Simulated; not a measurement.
Entries from a set of simulations; values are calculated unless marked as measured.

```
SrIn2O4 (Pnma): relaxation for a chemical potential
1.0
     9.80797    0.00000    0.00000
     0.00000    3.27546    0.00000
     0.00000    0.00000   11.50142
Sr In O
4 8 16
Direct
  0.75582 0.75000 0.34730
  0.24418 0.25000 0.65270
  0.25582 0.75000 0.15270
  0.74418 0.25000 0.84730
  0.41886 0.75000 0.89381
  0.58114 0.25000 0.10619
  0.91886 0.75000 0.60619
  0.08114 0.25000 0.39381
  0.42989 0.75000 0.38888
  0.57011 0.25000 0.61112
  0.92989 0.75000 0.11112
  0.07011 0.25000 0.88888
  0.20675 0.75000 0.83154
  0.79325 0.25000 0.16846
  0.70675 0.75000 0.66846
  0.29325 0.25000 0.33154
  0.12203 0.75000 0.52158
  0.87797 0.25000 0.47842
  0.62203 0.75000 0.97842
  0.37797 0.25000 0.02158
  0.52282 0.75000 0.21737
  0.47718 0.25000 0.78263
  0.02282 0.75000 0.28263
  0.97718 0.25000 0.71737
  0.41862 0.75000 0.57497
  0.58138 0.25000 0.42503
  0.91862 0.75000 0.92503
  0.08138 0.25000 0.07497
# method: plane-wave PAW DFT, PBEsol; relaxation of a reference phase for chemical potentials; PAW set soft_1
# program: unnamed code
# settings: cutoff 420 eV, 3×8×3 k-mesh, smearing width 0.01 eV, PAW set soft 1
# cost: 1 run, 2.7 min in all on 4 threads of Arm Neoverse V1, shared host (the runs of this entry)
# formation energy from Sr (fcc), In (body-centred tetragonal) and O (O2 molecule): -2.045 eV/atom
# volume per atom, start and end: 13.36 and 13.20 Å³
# cell vectors at the end, lengths: 9.808, 3.275, 11.501 Å
```

[Logs are printed without paths, hosts, clocks, repeated set-up lines and the standing remarks that a program may print on its own settings, such as how far it seeks lower states.]

[Hosts, paths, dates, database ids (printed as entryN), source tags and the programs' standing remarks are cut or masked in the printed files.]
